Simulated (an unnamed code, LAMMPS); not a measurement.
## Water on Al(110) at 300 K (114 atoms): cheaper and dearer calculations compared

One fixed geometry of water on Al(110) at 300 K (114 atoms) is solved on a ladder of settings. A setting counts as converged where the r.m.s. difference of forces stays under 1 % of the r.m.s. force.

Program: the unnamed code. Level of theory: Kohn-Sham DFT, PBE+D3(BJ), PAW (set soft_2), plane waves. Results are calculated unless marked as measured.

Most raw output is cut from this account.

**1. The structure**

The cell holds 114 atoms: 48 Al, 22 O and 44 H. Cell: a = 12.150 Å, b = 11.455 Å, c = 20.338 Å, α = 90.0°, β = 90.0°, γ = 90.0°. It derives from Al (Al(110), 4 layers of 3 x 4 atoms, a = 4.05 A). 22 H2O placed at random, at 0.997 g/cm³, on a fixed slab of Al(110), 4 layers of 3 x 4 atoms, a = 4.05 Å, under 10 Å of vacuum; overlaps pushed apart, then 10 ps at 400 K with 12-6 metals of Heinz, Vaia, Farmer and Naik (J. Phys. Chem. C 112, 17281 (2008)); SPC/E water (Berendsen, Grigera and Straatsma, J. Phys. Chem. 91, 6269 (1987)). Snapshot after 20 ps at 300 K and fixed volume. Regions: solid, 48 atoms (48 Al); liquid, 66 atoms (22 O and 44 H). Vacuum lies along c.

What the set-up can't give: The network of contacts between molecules at the start is that of the classical potential that made the cell, and needn't be the one that DFT or experiment would give. The Brillouin zone is sampled at Γ only, in a cell whose shortest periodic width is 11 Å.

**2. The classical run that made the cell**

A classical potential makes the cell.

This step: classical MD, 12-6 metals of Heinz, Vaia, Farmer and Naik (J. Phys. Chem. C 112, 17281 (2008)); SPC/E water (Berendsen, Grigera and Straatsma, J. Phys. Chem. 91, 6269 (1987)) (LAMMPS 22 Jul 2025 - Update 4).

in.lmp

```
# water on Al(110)
units real
atom_style full
boundary p p p
bond_style harmonic
angle_style harmonic
dihedral_style opls
improper_style harmonic
special_bonds lj 0 0 0.5 coul 0 0 0.75
read_data data.lmp
group solid id <= 48
group liq subtract all solid
fix hold solid setforce 0 0 0
neigh_modify exclude group solid solid
neigh_modify delay 0 every 1 check yes one 4000
comm_modify cutoff 12.0
timestep 0.5
thermo_style custom step time temp pe press density
compute tl liq temp
thermo_modify temp tl
thermo_modify norm yes
# push overlapping molecules apart
pair_style soft 2.6
pair_coeff * * 0.0
variable a equal ramp(1,60)
fix ad all adapt 1 pair soft a * * v_a
velocity liq create 400 63029 mom yes dist gaussian
fix lim liq nve/limit 0.03
fix lan liq langevin 400 400 50 63030 zero yes
thermo 1000
run 3000 post no
unfix ad
pair_style lj/cut/coul/long 9.0
pair_modify mix arithmetic
# [... 22 lines left out ...]
compute msd liq msd com yes
thermo 5000
fix md liq nvt temp 300 300 100
run 20000 post no
print "== T300: mean square displacement over the hold $(c_msd[4]:%.2f) A^2"
unfix md
uncompute msd
write_dump all custom T300.dump id type xs ys zs modify sort id
```

Launch:

```console
lmp -in in.lmp -log none -nocite
```

The input also reads data.lmp (atoms, bonds and types; not printed here).

**3. Plane-wave single point**

This run is the reference for what follows, at a cutoff of 420 eV.

input.yaml

```yaml
crystal:
  lattice:
    - [12.15, 0.0, 0.0]
    - [0.0, 11.45513, 0.0]
    - [0.0, 0.0, 20.33847]
  atoms:
    - { symbol: Al, position: [0.16667, 0.125, 0.0] }
    - { symbol: Al, position: [0.5, 0.125, 0.0] }
    - { symbol: Al, position: [0.83333, 0.125, 0.0] }
    - { symbol: Al, position: [0.16667, 0.375, 0.0] }
    - { symbol: Al, position: [0.5, 0.375, 0.0] }
    - { symbol: Al, position: [0.83333, 0.375, 0.0] }
    - { symbol: Al, position: [0.16667, 0.625, 0.0] }
    - { symbol: Al, position: [0.5, 0.625, 0.0] }
    - { symbol: Al, position: [0.83333, 0.625, 0.0] }
    - { symbol: Al, position: [0.16667, 0.875, 0.0] }
    - { symbol: Al, position: [0.5, 0.875, 0.0] }
    - { symbol: Al, position: [0.83333, 0.875, 0.0] }
    - { symbol: Al, position: [0.0, 0.0, 0.0704] }
    - { symbol: Al, position: [0.33333, 0.0, 0.0704] }
    - { symbol: Al, position: [0.66667, 0.0, 0.0704] }
    - { symbol: Al, position: [0.0, 0.25, 0.0704] }
    - { symbol: Al, position: [0.33333, 0.25, 0.0704] }
    - { symbol: Al, position: [0.66667, 0.25, 0.0704] }
    - { symbol: Al, position: [0.0, 0.5, 0.0704] }
    - { symbol: Al, position: [0.33333, 0.5, 0.0704] }
    - { symbol: Al, position: [0.66667, 0.5, 0.0704] }
    - { symbol: Al, position: [0.0, 0.75, 0.0704] }
    - { symbol: Al, position: [0.33333, 0.75, 0.0704] }
    - { symbol: Al, position: [0.66667, 0.75, 0.0704] }
    - { symbol: Al, position: [0.16667, 0.125, 0.14081] }
    - { symbol: Al, position: [0.5, 0.125, 0.14081] }
    - { symbol: Al, position: [0.83333, 0.125, 0.14081] }
    - { symbol: Al, position: [0.16667, 0.375, 0.14081] }
    - { symbol: Al, position: [0.5, 0.375, 0.14081] }
    - { symbol: Al, position: [0.83333, 0.375, 0.14081] }
    - { symbol: Al, position: [0.16667, 0.625, 0.14081] }
    - { symbol: Al, position: [0.5, 0.625, 0.14081] }
    - { symbol: Al, position: [0.83333, 0.625, 0.14081] }
    - { symbol: Al, position: [0.16667, 0.875, 0.14081] }
    - { symbol: Al, position: [0.5, 0.875, 0.14081] }
    - { symbol: Al, position: [0.83333, 0.875, 0.14081] }
    - { symbol: Al, position: [0.0, 0.0, 0.21121] }
    - { symbol: Al, position: [0.33333, 0.0, 0.21121] }
    - { symbol: Al, position: [0.66667, 0.0, 0.21121] }
    - { symbol: Al, position: [0.0, 0.25, 0.21121] }
    - { symbol: Al, position: [0.33333, 0.25, 0.21121] }
    - { symbol: Al, position: [0.66667, 0.25, 0.21121] }
    - { symbol: Al, position: [0.0, 0.5, 0.21121] }
    - { symbol: Al, position: [0.33333, 0.5, 0.21121] }
    - { symbol: Al, position: [0.66667, 0.5, 0.21121] }
    - { symbol: Al, position: [0.0, 0.75, 0.21121] }
    - { symbol: Al, position: [0.33333, 0.75, 0.21121] }
    - { symbol: Al, position: [0.66667, 0.75, 0.21121] }
    - { symbol: O, position: [0.34495, 0.94897, 0.3952] }
    - { symbol: H, position: [0.28399, 0.91918, 0.42366] }
    - { symbol: H, position: [0.32966, 0.03184, 0.38272] }
    - { symbol: O, position: [0.31202, 0.16192, 0.34855] }
    - { symbol: H, position: [0.30335, 0.24873, 0.34878] }
    - { symbol: H, position: [0.38462, 0.14097, 0.32863] }
    - { symbol: O, position: [0.47029, 0.63942, 0.31414] }
    - { symbol: H, position: [0.40013, 0.64308, 0.33977] }
    - { symbol: H, position: [0.46989, 0.56843, 0.28553] }
    - { symbol: O, position: [0.15251, 0.81674, 0.44982] }
    - { symbol: H, position: [0.11919, 0.82703, 0.40524] }
    - { symbol: H, position: [0.11283, 0.86723, 0.48218] }
    - { symbol: O, position: [0.84122, 0.89031, 0.30511] }
    - { symbol: H, position: [0.82889, 0.95932, 0.27591] }
    - { symbol: H, position: [0.78847, 0.89319, 0.34282] }
    - { symbol: O, position: [0.67833, 0.19829, 0.36519] }
    - { symbol: H, position: [0.67316, 0.28542, 0.36498] }
    - { symbol: H, position: [0.75363, 0.17406, 0.35078] }
    - { symbol: O, position: [0.86285, 0.38896, 0.32856] }
    - { symbol: H, position: [0.86504, 0.46658, 0.3061] }
    - { symbol: H, position: [0.93787, 0.36929, 0.34548] }
    - { symbol: O, position: [0.64637, 0.43526, 0.3666] }
    - { symbol: H, position: [0.72824, 0.43205, 0.36191] }
    - { symbol: H, position: [0.62541, 0.50607, 0.39249] }
    - { symbol: O, position: [0.83438, 0.61338, 0.2936] }
    - { symbol: H, position: [0.76693, 0.62982, 0.3202] }
    - { symbol: H, position: [0.86624, 0.68855, 0.27739] }
    - { symbol: O, position: [0.09958, 0.63903, 0.32234] }
    - { symbol: H, position: [0.03645, 0.58426, 0.3157] }
    - { symbol: H, position: [0.071, 0.71731, 0.33584] }
    [... 30 atom lines left out ...]
    - { symbol: O, position: [0.8629, 0.14224, 0.31173] }
    - { symbol: H, position: [0.9408, 0.12802, 0.32543] }
    - { symbol: H, position: [0.85516, 0.22434, 0.29567] }
    - { symbol: O, position: [0.05457, 0.86852, 0.34093] }
    - { symbol: H, position: [0.97609, 0.86907, 0.32614] }
    - { symbol: H, position: [0.08228, 0.95056, 0.3439] }
kpoints:
  mp_grid: { grid: [1, 1, 1] }
hamiltonian:
  xc: pbe
  dispersion: d3bj
scf:
  occupations: { method: gaussian, width: 0.05 }
output:
  forces: true
  populations: true
  dos:
    method: { smearing: { sigma: 0.08 } }
    de: 0.1
    projected:
      site_lists:
        Al: [Al]
        H: [H]
        O: [O]
        solid: [0, 1, 2, 3, 4, 5, 6, 7, 8, 9, 10, 11, 12, 13, 14, 15, 16, 17, 18, 19, 20, 21, 22, 23, 24, 25, 26, 27, 28, 29, 30, 31, 32, 33, 34, 35, 36, 37, 38, 39, 40, 41, 42, 43, 44, 45, 46, 47]
        liquid: [48, 49, 50, 51, 52, 53, 54, 55, 56, 57, 58, 59, 60, 61, 62, 63, 64, 65, 66, 67, 68, 69, 70, 71, 72, 73, 74, 75, 76, 77, 78, 79, 80, 81, 82, 83, 84, 85, 86, 87, 88, 89, 90, 91, 92, 93, 94, 95, 96, 97, 98, 99, 100, 101, 102, 103, 104, 105, 106, 107, 108, 109, 110, 111, 112, 113]
  eigenvalues: true
  write_density: true
  write_potential: true
  volumetric_format: npy
  elf: true
```

Launch:

```console
dft run input.yaml --threads 8 --pin off --max-ram 15872MiB --backend cpu --events-out ev --progress --plain --runs-dir out
```

Run time: 17 s. Hardware: 8 threads of Intel Xeon Platinum 8488C (Sapphire Rapids), shared host; peak memory 2.8 GiB; 2 min of CPU time.

The program notes that the exchange-correlation potential is rough where the density is thin.

Numbers from this run:

| Quantity | Value |
| --- | --- |
| free energy | -38978.5578 eV |
| free energy per atom | -341.9172 eV/atom |
| SCF cycles | 16 |
| r.m.s. force component | 0.4064 eV/Å |
| longest force | 1.6 eV/Å |
| Fermi energy | 0.6543 eV |
| levels partly filled by over 2 per cent | 4 |
| spilling of the projection | 0.01257 |

The r.m.s. force component of 0.41 eV/Å sets the scale for the differences below.

**4. Cutoff 200 eV**

A lower cutoff means fewer plane waves; the question is what that does to the forces. It goes from 420 to 200 eV.

input.yaml, as its differences from that of step 3:

```diff
@@ -28,5 +28,3 @@
   eigenvalues: true
-  write_density: true
-  write_potential: true
-  volumetric_format: npy
-  elf: true
+basis:
+  ecutwfc: "200 eV"
```

It took 6.7 s on 8 threads; peak memory 1.1 GiB; 43 s of CPU time.

The program notes that the cutoff lies under the one recommended for these potentials.

Forces differ from the reference by 458 meV/Å r.m.s., 113 % of their size, far over a tolerance of 1 %; the energy by +1421 meV/atom. The setting is coarser than the default on purpose.

**5. Norm-conserving potentials (1240 eV)**

Another set of potentials is tried, to see how much of the result hangs on them. Both sets freeze the same number of core electrons. Besides, the cutoff goes from 420 to 1240 eV.

This step: Kohn-Sham DFT, PBE+D3(BJ), norm-conserving pseudopotentials, plane waves (unnamed code).

input.yaml, as its differences from that of step 4:

```diff
@@ -12,2 +12,3 @@
   dispersion: d3bj
+  pseudopotentials: { kind: nc }
 scf:
@@ -16,5 +17,5 @@
   forces: true
-  populations: true
+  populations: intrinsic
   dos:
-    method: { smearing: { sigma: 0.08 } }
+    method: { smearing: { sigma: 0.15 } }
     de: 0.1
@@ -28,3 +29 @@
   eigenvalues: true
-basis:
-  ecutwfc: "200 eV"
```

The job ended after 77 s (8 threads; peak memory 11 GiB).

Forces differ from the reference by 15 meV/Å r.m.s., 3.7 % of their size. It took 77 s and 19 cycles; the reference's time can't be set against it, since the two runs asked for unlike analyses.

**6. Functional r2SCAN+D3(BJ) (500 eV)**

The meta-GGA r2SCAN uses the kinetic energy density as well as the density and its gradient. Besides, the parameters of the dispersion term change with the functional and the cutoff goes from 420 to 500 eV.

This step: Kohn-Sham DFT, r2SCAN+D3(BJ), PAW (set soft_2), plane waves (unnamed code).

input.yaml, as its differences from that of step 5:

```diff
@@ -10,5 +10,4 @@
 hamiltonian:
-  xc: pbe
+  xc: r2scan
   dispersion: d3bj
-  pseudopotentials: { kind: nc }
 scf:
@@ -19,3 +18,3 @@
   dos:
-    method: { smearing: { sigma: 0.15 } }
+    method: { smearing: { sigma: 0.08 } }
     de: 0.1
```

Run time: 43 s. Hardware: 8 threads; peak memory 6.6 GiB.

Notices of the run: dispersion damping borrowed.

Forces differ from the reference by 218 meV/Å r.m.s., 54 % of their size. It took 43 s and 16 cycles; the reference's time can't be set against it, since the two runs asked for unlike analyses.

**7. Accuracy high**

The program's preset is set to high. The cutoff stays at 420 eV, so this doesn't test the plane-wave basis.

This step: Kohn-Sham DFT, PBE+D3(BJ), PAW (set soft_2), plane waves (unnamed code).

input.yaml, as its differences from that of step 6:

```diff
@@ -10,3 +10,3 @@
 hamiltonian:
-  xc: r2scan
+  xc: pbe
   dispersion: d3bj
@@ -28 +28,2 @@
   eigenvalues: true
+accuracy: high
```

Elapsed: 17 s, on 8 threads; peak memory 3 GiB; 1.9 min of CPU time.

Forces differ from the reference by 0.002 meV/Å r.m.s., 4.0e-4 % of their size.

**8. Cost against change**

Each row is set against the plane-wave reference (Kohn-Sham DFT, PBE+D3(BJ), PAW (set soft_2), plane waves; r.m.s. force component 0.406 eV/Å). Energies are set beside the reference only for runs with its functional, potentials and electron count. Times are for 8 threads of Intel Xeon Platinum 8488C (Sapphire Rapids), shared host. The reference's time includes ELF and grids, which some other runs skip.

```csv
run,"Δ force, r.m.s. (meV/Å)",share of r.m.s. force (%),Δ energy (meV/atom),cycles,time,host memory (GiB)
reference,-,-,-,16,17 s,2.8
cutoff 200 eV,458,113,1421,17,6.7 s,1.1
norm-conserving potentials (1240 eV),14.9,3.65,-,19,77 s,11
functional r2SCAN+D3(BJ) (500 eV),218,53.6,-,16,43 s,6.6
accuracy high,0.002,4.0e-4,0,16,17 s,3.0
```

[end of part 1 of 2]

[Logs are printed without paths, hosts, clocks, repeated set-up lines and the standing remarks that a program may print on its own settings, such as how far it seeks lower states.]

[Hosts, paths, dates, database ids (printed as entryN), source tags and the programs' standing remarks are cut or masked in the printed files.]
